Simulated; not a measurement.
# The vacancy V_O in ZrO2 (P2_1/c) at charge +1

One charge state (+1) of a vacancy in ZrO2 (P2_1/c), run in a cell of 384 host atoms with 1 O taken out.

Program: an electronic-structure code. Level of theory: plane-wave PAW DFT, PBEsol; relaxation and single points of a defect supercell at fixed charge in a uniform background. Results are calculated unless marked as measured.

## (1) Starting point

The cell holds 383 atoms: 128 Zr and 255 O. Its edges and angles: a = 19.033 Å, b = 17.022 Å, c = 19.033 Å, α = 110.9°, β = 113.6°, γ = 108.3°. It derives from ZrO2 (space group P2_1/c). Nearest the centre at fractional (0.501, 0.478, 0.558): Zr250 at 2.05 Å, Zr4 at 2.06 Å, Zr348 at 2.15 Å, O360 at 2.54 Å, O143 at 2.58 Å, O72 at 2.80 Å, O356 at 2.80 Å, O281 at 2.83 Å. The cell carries charge +1.

Screening for the image-charge correction: ε∞ = principal values (5.00, 5.46, 5.47), ε0 = principal values (16.87, 21.49, 23.56), computed on the host (DFPT, PBEsol).

The cell's shortest repeat is 17.0 Å.

Spin is on, and the cell's moment is fixed at 1 μB.

## (2) Relaxation, PBEsol

Each atom starts 0.04 Å or so off its site in a random direction. Forces are taken at the zone centre alone. The cell holds 1 electron fewer than the neutral one, with a uniform background that keeps it neutral on the whole. The electron count is odd, so at least one spin is unpaired; this run locks the moment at 1 μB.

Contents of qp1_M1.relax/input.yaml:

```yaml
crystal:
  lattice:
    - [-6.00460794, 5.21122792, 5.2300441]
    - [4.25120869, -5.21122792, 5.2158191]
    - [6.00460794, 5.21122792, -5.2300441]
  atoms:
    - { symbol: Zr, position: [0.373627, 0.256687, 0.839788] }
    - { symbol: Zr, position: [0.373627, 0.756687, 0.339788] }
    - { symbol: Zr, position: [0.873627, 0.256687, 0.339788] }
    - { symbol: Zr, position: [0.873627, 0.756687, 0.839788] }
    - { symbol: Zr, position: [0.416899, 0.006687, 0.13306] }
    - { symbol: Zr, position: [0.416899, 0.506687, 0.63306] }
    - { symbol: Zr, position: [0.916899, 0.006687, 0.63306] }
    - { symbol: Zr, position: [0.916899, 0.506687, 0.13306] }
    - { symbol: Zr, position: [0.083101, 0.493313, 0.86694] }
    - { symbol: Zr, position: [0.083101, 0.993313, 0.36694] }
    - { symbol: Zr, position: [0.583101, 0.493313, 0.36694] }
    - { symbol: Zr, position: [0.583101, 0.993313, 0.86694] }
    - { symbol: Zr, position: [0.126373, 0.243313, 0.160212] }
    - { symbol: Zr, position: [0.126373, 0.743313, 0.660212] }
    - { symbol: Zr, position: [0.626373, 0.243313, 0.660212] }
    - { symbol: Zr, position: [0.626373, 0.743313, 0.160212] }
    - { symbol: O, position: [0.002436, 0.455663, 0.616751] }
    - { symbol: O, position: [0.002436, 0.955663, 0.116751] }
    - { symbol: O, position: [0.502436, 0.455663, 0.116751] }
    - { symbol: O, position: [0.502436, 0.955663, 0.616751] }
    - { symbol: O, position: [0.338911, 0.205663, 0.203227] }
    - { symbol: O, position: [0.338911, 0.705663, 0.703227] }
    - { symbol: O, position: [0.838911, 0.205663, 0.703227] }
    - { symbol: O, position: [0.838911, 0.705663, 0.203227] }
    - { symbol: O, position: [0.139103, 0.285913, 0.404528] }
    - { symbol: O, position: [0.139103, 0.785913, 0.904528] }
    - { symbol: O, position: [0.639103, 0.285913, 0.904528] }
    - { symbol: O, position: [0.639103, 0.785913, 0.404528] }
    - { symbol: O, position: [0.118615, 0.464087, 0.10319] }
    - { symbol: O, position: [0.118615, 0.964087, 0.60319] }
    - { symbol: O, position: [0.618615, 0.464087, 0.60319] }
    - { symbol: O, position: [0.618615, 0.964087, 0.10319] }
    - { symbol: O, position: [0.381385, 0.035913, 0.89681] }
    - { symbol: O, position: [0.381385, 0.535913, 0.39681] }
    - { symbol: O, position: [0.881385, 0.035913, 0.39681] }
    - { symbol: O, position: [0.881385, 0.535913, 0.89681] }
    - { symbol: O, position: [0.360897, 0.214087, 0.595472] }
    - { symbol: O, position: [0.360897, 0.714087, 0.095472] }
    - { symbol: O, position: [0.860897, 0.214087, 0.095472] }
    - { symbol: O, position: [0.860897, 0.714087, 0.595472] }
    - { symbol: O, position: [0.161089, 0.294337, 0.796773] }
    - { symbol: O, position: [0.161089, 0.794337, 0.296773] }
    - { symbol: O, position: [0.661089, 0.294337, 0.296773] }
    - { symbol: O, position: [0.661089, 0.794337, 0.796773] }
    - { symbol: O, position: [0.497564, 0.044337, 0.383249] }
    - { symbol: O, position: [0.497564, 0.544337, 0.883249] }
    - { symbol: O, position: [0.997564, 0.044337, 0.883249] }
    - { symbol: O, position: [0.997564, 0.544337, 0.383249] }
  supercell: [2, 2, 2]
  defects: [{ vacancy: 257 }]
total_charge: 1
basis:
  ecutwfc: 420
  xc_grid: 2
hamiltonian:
  xc: pbesol
  pseudopotentials: { kind: paw, paw: { folder: soft_1 }, xc_functional: pbe }
kpoints:
  mp_grid: { grid: [1, 1, 1] }
magnetization:
  spin_polarized: true
  initial_magnetization: 1
  spin_locking: { lock_magnetization: hard }
scf:
  occupations: { method: fixed }
  max_iter: 80
output:
  forces: true
  charged_corrections:
    epsilon: [[5.4, 0.0, 0.17], [0.0, 5.46, 0.0], [0.17, 0.0, 5.07]]
    static_epsilon: [[23.33, 0.0, 1.23], [0.0, 21.49, 0.0], [1.23, 0.0, 17.1]]
    defect_position: [0.501218, 0.477831, 0.558376]
relax:
  f_tol: 0.02
  max_steps: 60
  random_displacement: { amplitude: 0.04, seed: 146 }
checkpoint:
  write: "../qp1_M1.relax.run"
  compress: false
  write_wavefunctions: true
  write_every: 100000
```

Launch:

```sh
$ dft run input.yaml --threads 32 --pin off --max-ram 84787MiB --backend cuda --events-out ev --progress --plain --runs-dir out --max-vram 78GiB
```

Numbers of over 12 decimals in the logs are rounded to 6 here.

What it wrote:

```text
[... repeated set-up lines and file paths are left out, and long positions are rounded to six places ...]
Engine: dft, aarch64-unknown-linux-gnu
Pseudopotentials: kind: paw
Pseudopotential: Zr, paw, valence charge 12, recommended cutoff 420 eV (normal), soft_1/Zr.paw
Pseudopotential: O, paw, valence charge 6, recommended cutoff 420 eV (normal), soft_1/O.paw
Functional definition: PBEsol
  exchange = pbesol_x
  correlation = pbesol_c
[...]
Crystal: 383 atoms, lattice volume = 4465.227 Å³
Basis set: ecut = 420 eV, 87257 PW (Γ), exchange–correlation on 256×240×256 points (8 copies of the dense FFT grid, shifted against one another)
Bands: 1916, of which v1, the nominal top of the filled ones, is band 1533 counted from 1 (1532 counted from 0)
Symmetry: 1 space group operations
k-points: 1
Non-local potential: Zr, projectors of the file, l = 0: 3, l = 1: 2, l = 2: 2, l = 3: 1
Non-local potential: O, projectors of the file, l = 0: 2, l = 1: 2, l = 2: 1
PAW form: soft (Blöchl's): semilocal exchange-correlation on the pseudo side does not see the compensation charge
PAW frozen core: Zr, regenerated for the run's functional, and the local potential with it (the file was generated under x = pbe(κ = 0.804, μ = 0.219515), c = pbe(β = 0.066725))
PAW frozen core: O, regenerated for the run's functional, and the local potential with it (the file was generated under x = pbe(κ = 0.804, μ = 0.219515), c = pbe(β = 0.066725))
PAW one-centre angular grid: Zr, 590 points (default); XC on 64 Gauss nodes
PAW one-centre angular grid: O, 110 points (default); XC on 64 Gauss nodes
Initial density: superposition of atomic densities (chi_scale 0.1, normalization cell, long waves kept (reshape's long-wave potential 0.24 eV rms))
Starting moments: Σ|m| = 1 μB on 383 of 383 sites
Initial wavefunctions: pseudopotential atomic-orbital guess
[...]
Functional: x = pbesol(κ = 0.804, μ = 0.123457), c = pbesol(β = 0.046)
SCF iter   1: F=—  HF=-672201.523648 eV  |Δ(HF+E_count)|=         —  Δρ=2.64e-2 (↑2.63e-2 ↓2.64e-2)  dr2=1.15e2  dr2_m=7.35e-2  M=1.000 μB ∫|m|=1.094 μB  Hψ=11616
preconditioner: auto → Resta (q_TF=auto, 2.562 Å⁻¹)  ε∞=4.1  [insulator: Δε(μ)=0.963 eV  Ē_g=16.790 eV  n_scr=1256 (ndim 8)  ℏωp=29.5 eV  f_vac=0.000  ε∞_Penn≈4.1]
spin=Collinear: Resta preconditioning applied to the charge; magnetization (m = ρ↑ − ρ↓) channel mixes plain (no charge-response kernel on spin).
SCF iter   2: F=—  HF=-672194.127513 eV  |Δ(HF+E_count)|=    7.40e0  Δρ=1.94e-2 (↑1.94e-2 ↓1.94e-2)  dr2=6.13e1  dr2_m=4.03e-2  M=1.000 μB ∫|m|=1.081 μB  Hψ=4095
[...]
SCF iter  10: F=-672186.340355 eV  HF=-672186.340354 eV  |Δ(HF+E_count)|=   5.42e-6  Δρ=4.38e-6 (↑4.38e-6 ↓4.33e-6)  dr2=2.99e-6  dr2_m=3.05e-9  M=1.000 μB ∫|m|=1.044 μB  Hψ=10602
SCF 1 converged in 10 iterations: F = -672186.340355 eV  dr2 = 2.99e-6
  greatest PAW one-centre occupation: 0.996 electrons in one spin orbital (limit 2), on the Zr atom at site 200 (counted from 0), in its partial waves of l = 0
relax step   1: F+E_penalty+E_count = -672186.34035538 eV  Δ(F+E_penalty+E_count) = +0.000e0 eV  max|allowed force component| = 2.549e0 eV/Å  Δτ_max = 0.0000 Å  (10 SCF iters, dr2 threshold 1.00e-5 eV, accepted)
[... the SCF cycles and remarks between the steps are left out from here to the last step ...]
relax step   2: F+E_penalty+E_count = -672190.78930882 eV  Δ(F+E_penalty+E_count) = -4.449e0 eV  max|allowed force component| = 1.515e0 eV/Å  Δτ_max = 0.1999 Å  (7 SCF iters, dr2 threshold 1.00e-4 eV, accepted)
relax step   3: F+E_penalty+E_count = -672191.91543488 eV  Δ(F+E_penalty+E_count) = -1.126e0 eV  max|allowed force component| = 7.533e-2 eV/Å  Δτ_max = 0.0945 Å  (6 SCF iters, dr2 threshold 1.00e-4 eV, accepted)
relax step   4: F+E_penalty+E_count = -672191.92746891 eV  Δ(F+E_penalty+E_count) = -1.203e-2 eV  max|allowed force component| = 3.558e-2 eV/Å  Δτ_max = 0.0480 Å  (8 SCF iters, accepted)
[...]
SCF iter   1: F=—  HF=-672191.928340 eV  |Δ(HF+E_count)|=         —  Δρ=6.71e-5 (↑6.49e-5 ↓6.71e-5)  dr2=7.50e-4  dr2_m=2.72e-6  M=1.000 μB ∫|m|=1.041 μB  Hψ=9027
[...]
SCF iter   2: F=—  HF=-672191.928250 eV  |Δ(HF+E_count)|=   9.05e-5  Δρ=4.66e-5 (↑4.51e-5 ↓4.66e-5)  dr2=3.15e-4  dr2_m=1.46e-6  M=1.000 μB ∫|m|=1.041 μB  Hψ=4089
SCF iter   3: F=—  HF=-672191.928077 eV  |Δ(HF+E_count)|=   1.72e-4  Δρ=1.30e-5 (↑1.26e-5 ↓1.30e-5)  dr2=2.19e-5  dr2_m=6.58e-8  M=1.000 μB ∫|m|=1.041 μB  Hψ=6143
SCF iter   4: F=—  HF=-672191.928075 eV  |Δ(HF+E_count)|=   2.49e-6  Δρ=4.00e-6 (↑3.98e-6 ↓4.00e-6)  dr2=2.56e-6  dr2_m=7.06e-9  M=1.000 μB ∫|m|=1.041 μB  Hψ=5117
SCF iter   5: F=—  HF=-672191.928075 eV  |Δ(HF+E_count)|=   8.04e-8  Δρ=1.01e-6 (↑9.87e-7 ↓1.01e-6)  dr2=1.71e-7  dr2_m=4.69e-10  M=1.000 μB ∫|m|=1.041 μB  Hψ=6143
SCF iter   6: F=-672191.928075 eV  HF=-672191.928075 eV  |Δ(HF+E_count)|=   5.27e-8  Δρ=6.20e-7 (↑6.13e-7 ↓6.20e-7)  dr2=5.55e-8  dr2_m=8.50e-11  M=1.000 μB ∫|m|=1.041 μB  Hψ=8686
SCF 5 converged in 6 iterations: F = -672191.928075 eV  dr2 = 5.55e-8
relax step   5: F+E_penalty+E_count = -672191.92807484 eV  Δ(F+E_penalty+E_count) = -6.059e-4 eV  max|allowed force component| = 1.392e-2 eV/Å  Δτ_max = 0.0123 Å  (6 SCF iters, accepted)
[...]
NSCF: frozen V_eff on 1 k-points
the band table was solved once a step of the walk had ended and its energy, with any forces and stress, was formed, with the checks that follow a solve (16153 applications of the Hamiltonian). They found nothing against the state; [...]
SCF converged after 6 iterations
Stability checked in part: among states of this total moment the steps that led to this state did not find it unstable. No probe was made; neither looks for a lower state of another moment (fixed_total_moment; see scf.lower_state_search)
Magnetization: 1.0000 μB (1533.0000 up, 1532.0000 down)
Absolute magnetization: 1.0456 μB (∫|ρ↑−ρ↓|, with the PAW one-centre terms)
Spin contamination: 0.0018 ħ² per cell (⟨S²⟩ above its minimum at these occupations)
Per-site moments (μB) at R_I (Å): [(8.24671416566598e-5, 0.843000), (6.725812138361041e-5, 0.844115), (2.2550755129318707e-5, 0.845651), [... 6 left out ...]
Free energy (F): -672191.928075 eV
Harris-Foulkes:  -672191.928075 eV  (|F-HF|=2.81e-8)
Internal energy: -672191.928075 eV  (E = F + TS)
E sigma→0 (E₀):  -672191.928075 eV
Fermi energy:    12.858685 (↑ 12.858685, ↓ 10.423454) eV
--- Per-component energies (eV) ---
  E_band       = -11755.945553
  E_kinetic    = 83613.983145
  E_local      = -158349.814483  (includes V_loc(G=0)·N_el)
  E_nonlocal   = 22824.099404
  E_hartree    = 55033.533127
  E_xc         = -37916.815862
  E_vxc        = -46768.031432  (∫ρ·V_xc dr)
  E_paw        = -412394.817150  (= ΣΔE_a)
  E_vpaw       = -23143.450944  (= ΣTr[D̂ρ^β])
  E_aug_tail   = 0.195175  (compensation charges beyond the density's cutoff)
  E_ewald      = -225032.502134
  E_core_change = 30.210705  (= ΣΔE_core)
  E_smearing   = -0.000000  (= −TS)
  E_closure    = -0.000000  (closes the sum)
  E_deformation_potential = 20.405002  (in the stress; not in F)
  Σ components = -672191.928075   (vs F -672191.928075, Δ=0.00e0)
--- Forces (eV/Å), atoms counted from 1 ---
  atom   1  Zr    -0.00282703     0.00150398    -0.00173470
  atom   2  Zr    -0.00246299    -0.00471807    -0.00206777
  [... 1 atom left out ...]
  atom   4  Zr    -0.00447404     0.00057025    -0.00615809
  [... 2 atoms left out ...]
  [... 377 more lines of this table ...]
  max |Σ_I F_I| component: 4.53e-5 eV/Å
--- Charged-cell corrections in eV (Makov–Payne, q = +1.000 e, ε = [[23.330, 0.000, 1.230], [0.000, 21.490, 0.000], [1.230, 0.000, 17.100]]) ---
  F (periodic)     = -672191.928075  (uncorrected; the corrections below are reported, never added to it)
  E_corr1          = +0.061501  (monopole, q²α_M/2ε̄L, of the cell on which ε is isotropic)
  F Makov-Payne    = -672191.866574  (F + E_corr1; no measured alignment; for a localised charge, not one spread in a band: unchecked)
  no potential alignment in this run, which stands beside a crystal: run the host's input off dft write-host-input, and read the two finished runs by dft place-levels (neither reads a slab, a wire or a sheet, whose cell leaves a vacuum)
--- Band table (eV) ---
  k-point 0 ↑: bands = ["-37.0688", "-36.9741", "-36.9699", "-36.9477", "-36.9225", "-36.9172", "-36.9001", "-36.8981", "-36.8959", [... rest cut ...]
  k-point 0 ↓: bands = ["-37.0132", "-36.9706", "-36.9495", "-36.9212", "-36.9163", "-36.8989", "-36.8973", "-36.8968", "-36.8940", [... rest cut ...]
--- Relaxed structure (5 steps of the walk, 5 accepted, 0 SCFs on fresh bases) ---
  F+E_penalty+E_count = -672191.92807484 eV   max|allowed force component| = 1.392e-2 eV/Å
  atoms:
    - { symbol: Zr, position: [0.186574, 0.128266, 0.419886] }
    - { symbol: Zr, position: [0.186794, 0.378225, 0.169798] }
    [... 1 atom left out ...]
    - { symbol: Zr, position: [0.433861, 0.372532, 0.412779] }
    [... 2 atoms left out ...]
  [... 377 more lines of this table ...]
```

It took 33 s on 1 × NVIDIA GB200 with 32 threads of Arm Neoverse V2, shared host; peak memory 11 GiB.

Step by step:

```
step  energy less that of the first step (eV)  largest force component (eV/Å)
   1                                   0.0000                          2.5488
   2                                  -4.4490                          1.5150
   3                                  -5.5751                          0.0753
   4                                  -5.5871                          0.0356
   5                                  -5.5877                          0.0139
```

The atoms that moved most (Å, from the sites as typed, ahead of the random displacement):

| atom | dx | dy | dz | length |
| --- | --- | --- | --- | --- |
| O360 | -0.172 | 0.003 | -0.051 | 0.180 |
| O72 | -0.051 | -0.094 | 0.113 | 0.155 |
| O44 | 0.037 | 0.104 | -0.029 | 0.114 |
| O281 | -0.019 | -0.082 | 0.072 | 0.111 |
| Zr4 | -0.099 | -0.044 | -0.016 | 0.110 |
| Zr250 | 0.062 | 0.082 | -0.036 | 0.109 |
| Zr348 | 0.013 | -0.050 | 0.067 | 0.085 |
| O143 | 0.010 | 0.033 | -0.068 | 0.076 |

The largest force component ends at 0.0139 eV/Å, within the tolerance of 0.02 eV/Å. The energy fell by 5.59 eV, counted from the randomly displaced start.

The atoms nearest to the centre after the run:

| atom | distance (Å) |
| --- | --- |
| Zr250 | 2.158 |
| Zr4 | 2.169 |
| Zr348 | 2.230 |
| O360 | 2.365 |
| O143 | 2.508 |
| O72 | 2.655 |
| O281 | 2.734 |
| O44 | 2.739 |
| O356 | 2.742 |

## (3) Single point

Contents of qp1_M1.gamma/input.yaml:

```yaml
crystal:
  checkpoint: "../qp1_M1.relax.run"
  host: checkpoint
total_charge: 1
basis:
  ecutwfc: 420
  xc_grid: 2
hamiltonian:
  xc: pbesol
  pseudopotentials: { kind: paw, paw: { folder: soft_1 }, xc_functional: pbe }
kpoints:
  mp_grid: { grid: [1, 1, 1] }
magnetization:
  spin_polarized: true
  initial_magnetization: 1
  spin_locking: { lock_magnetization: hard }
scf:
  occupations: { method: fixed }
  max_iter: 80
output:
  forces: true
  charged_corrections:
    epsilon: [[5.4, 0.0, 0.17], [0.0, 5.46, 0.0], [0.17, 0.0, 5.07]]
    static_epsilon: [[23.33, 0.0, 1.23], [0.0, 21.49, 0.0], [1.23, 0.0, 17.1]]
    defect_position: [0.501218, 0.477831, 0.558376]
  eigenvalues: true
checkpoint:
  read: "../qp1_M1.relax.run"
  write: "../qp1_M1.gamma.run"
  compress: false
  write_wavefunctions: false
  write_every: 100000
```

What it wrote:

```text
[...]
crystal.checkpoint: the structure is that of <dir>, a `relax` run, at its step 5: its result, under pbesol at a charge of 1 e; 383 atoms read, 0 with a starting moment; crystal.structure_sha256 for this input is
[...]
device memory: the entry about to start is reckoned to put 33.2 GiB on a device that reports 182.4 GiB free (of which the cap on the GPU budget leaves the run 78.0 GiB)
GPU FFT provider: cuFFT
GPU libraries: cuBLAS 13.8.1, cuFFT 12.4.0, cuSOLVER 12.3.2
GPU matrix products: emulated (plane waves: as basis.precision tells), large ones in fixed point in workspaces of 1.00 GiB
Crystal: 383 atoms, lattice volume = 4465.227 Å³
Basis set: ecut = 420 eV, 87257 PW (Γ), exchange–correlation on 256×240×256 points (8 copies of the dense FFT grid, shifted against one another)
Bands: 1916, of which v1, the nominal top of the filled ones, is band 1533 counted from 1 (1532 counted from 0)
Symmetry: 1 space group operations
[...]
k-points: 1
[...]
Stability of the state it starts from, as read at its close in the collinear treatment: not read negative (Ritz values of 1 − χ₀K, real part plus size of imaginary part, from 1.1 to 1.9, by its mixing steps under no symmetry); [...]
Starting moments: Σ|m| = 1 μB on 383 of 383 sites; this step starts from the density that it was given
[...]
GPU buffer pool allocated for 1966080 grid points (all kernels)
GPU transforms: local potential and band sums: pruned to the plane-wave sphere, on 125×120×125
[...]
SCF iter   1: F=—  HF=-672191.928075 eV  |Δ(HF+E_count)|=         —  Δρ=6.20e-7 (↑6.13e-7 ↓6.20e-7)  dr2=5.57e-8  dr2_m=8.51e-11  M=1.000 μB ∫|m|=1.041 μB  Hψ=9305
[...]
SCF iter   2: F=-672191.928075 eV  HF=-672191.928075 eV  |Δ(HF+E_count)|=   4.77e-9  Δρ=2.64e-7 (↑2.56e-7 ↓2.64e-7)  dr2=1.12e-8  dr2_m=4.88e-11  M=1.000 μB ∫|m|=1.041 μB  Hψ=5881
SCF 1 converged in 2 iterations: F = -672191.928075 eV  dr2 = 1.12e-8
[...]
SCF converged after 2 iterations
[...]
Magnetization: 1.0000 μB (1533.0000 up, 1532.0000 down)
Absolute magnetization: 1.0456 μB (∫|ρ↑−ρ↓|, with the PAW one-centre terms)
[...]
Per-site moments (μB) at R_I (Å): [(8.246751553611224e-5, 0.843000), (6.725700731702883e-5, 0.844115), (2.2549862961003692e-5, 0.845651), [... 6 left out ...]
Free energy (F): -672191.928075 eV
[...]
Internal energy: -672191.928075 eV  (E = F + TS)
E sigma→0 (E₀):  -672191.928075 eV
Fermi energy:    12.858689 (↑ 12.858689, ↓ 10.423452) eV
[...]
--- Forces (eV/Å), atoms counted from 1 ---
  atom   1  Zr    -0.00282643     0.00151007    -0.00173749
  atom   2  Zr    -0.00247040    -0.00471724    -0.00206939
  [... 1 atom left out ...]
  atom   4  Zr    -0.00446962     0.00057438    -0.00615236
  [... 2 atoms left out ...]
  [... 377 more lines of this table ...]
  max |Σ_I F_I| component: 4.15e-5 eV/Å
[...]
F Makov-Payne    = n/a  (the rows are of the electrons' constant alone; dft place-levels tells what screens the charge)
[...]
--- Band table (eV) ---
[...]
```

The job ended after 6 s (1 × NVIDIA GB200 with 32 threads; peak memory 5.3 GiB; 19 s of CPU time).

The largest moments in the atoms' spheres: Zr4 0.07, Zr348 0.06, Zr250 0.04, O360 0.01, O72 0.01, O269 0.01 μB.

(Part 1 of 2 ends here.)

[Logs are printed without paths, hosts, clocks, repeated set-up lines and the standing remarks that a program may print on its own settings, such as how far it seeks lower states.]

[Hosts, paths, dates, database ids (printed as entryN), source tags and the programs' standing remarks are cut or masked in the printed files.]

[A defect's name tells the site on which it was built; relaxed atoms can leave that site.]

[For some hosts the program warned that the k-mesh of the response run may be too coarse for force constants and the static dielectric constant; such warnings are not shown here.]
